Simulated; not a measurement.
A series of runs on BaNaLaWO6 (F-43m).

```cif
data_structure
_symmetry_space_group_name_H-M 'P 1'
_symmetry_Int_Tables_number 1
_cell_length_a 6.1147
_cell_length_b 6.1147
_cell_length_c 6.1147
_cell_angle_alpha 60.000
_cell_angle_beta 60.000
_cell_angle_gamma 60.000
_cell_volume 161.66
loop_
_atom_site_label
_atom_site_type_symbol
_atom_site_fract_x
_atom_site_fract_y
_atom_site_fract_z
_atom_site_occupancy
Na1 Na 0.75000 0.75000 0.75000 1
Ba2 Ba 0.25000 0.25000 0.25000 1
La3 La 0.00000 0.00000 0.00000 1
W4 W 0.50000 0.50000 0.50000 1
O5 O 0.72448 0.27552 0.27552 1
O6 O 0.27552 0.72448 0.72448 1
O7 O 0.72448 0.72448 0.27552 1
O8 O 0.27552 0.27552 0.72448 1
O9 O 0.27552 0.72448 0.27552 1
O10 O 0.72448 0.27552 0.72448 1
```

The cell is the Materials Project's (PBE, PBE+U or r2SCAN) relaxed one; the ions were relaxed with PBE or PBE+U in the database cell. Spin-orbit coupling is left out unless a run names it.

Gaps on one mesh (2×2×2 mesh, 674 empty bands, screening to 150 eV, PAW set soft_1 files) as the start is changed. Program: an electronic-structure code.

| run | exact-exchange fraction | start gap (eV) | G0W0 gap (eV) |
| --- | --- | --- | --- |
| PBE | 0 | 2.494 | 3.665 |
| PBE with 10 % exact exchange | 0.1 | 3.305 | 4.007 |
| PBE with 30 % exact exchange | 0.3 | 5.012 | 4.597 |
| PBE with 35 % exact exchange | 0.35 | 5.456 | 4.729 |
| PBE with 50 % exact exchange | 0.5 | 6.826 | 5.093 |

Q: Fit the last column against the exact-exchange fraction by a straight line and predict the withheld run, PBE with 40 % exact exchange (exact-exchange fraction = 0.4). How good is the prediction?

Least squares: the means are x = 0.25 and y = 4.418 eV; Σ(x − x̄)(y − ȳ) = 0.4587 and Σ(x − x̄)² = 0.16, so the slope is 2.867.

G0W0: 3.702 +2.8666 x eV, with an r.m.s. residual of 0.032 eV. It predicts 4.848 eV; the run gave 4.855 eV, a miss of +0.007 eV, 0 % of the range of the series. The miss is well under the scatter of the fit, which is partly luck.

The start's gap rises by 8.65 eV per unit and the G0W0 gap by 2.87 eV, 33 % of it: G0W0 removes part of the dependence on its start, not all.

Limits: not at the basis limit; f levels unsure; no spin-orbit coupling; coarse k mesh.

Measured cost of this study's runs, whether or not they are used above (G0W0, BaNaLaWO6, 10 atoms, k-mesh 2×2×2, cutoff 420 eV, 674 empty bands, screening cutoff 150 eV, contour deformation), all on 1 × NVIDIA H100 80GB HBM3 (shared by up to 6 runs) with 2 threads of AMD EPYC 7R13 (Zen 3), shared host:

| level | runs | wall time |
| --- | --- | --- |
| PBE | 1 | 19 s |
| PBE-type hybrid | 5 | 42 to 66 s each |

[Paths, hosts, dates, memory and timing lines, banners, echoed tables and standing remarks are left out of the program output.]

[Logs are printed without paths, hosts, clocks, repeated set-up lines and the standing remarks that a program may print on its own settings, such as how far it seeks lower states.]

[Runs of the session that timed out or met a known fault of the program may be left out.]

[Cells called generated may have been cut or substituted from an entry of the Crystallography Open Database or the Materials Project.]

[Hosts, paths, dates, database ids (printed as entryN), source tags and the programs' standing remarks are cut or masked in the printed files.]
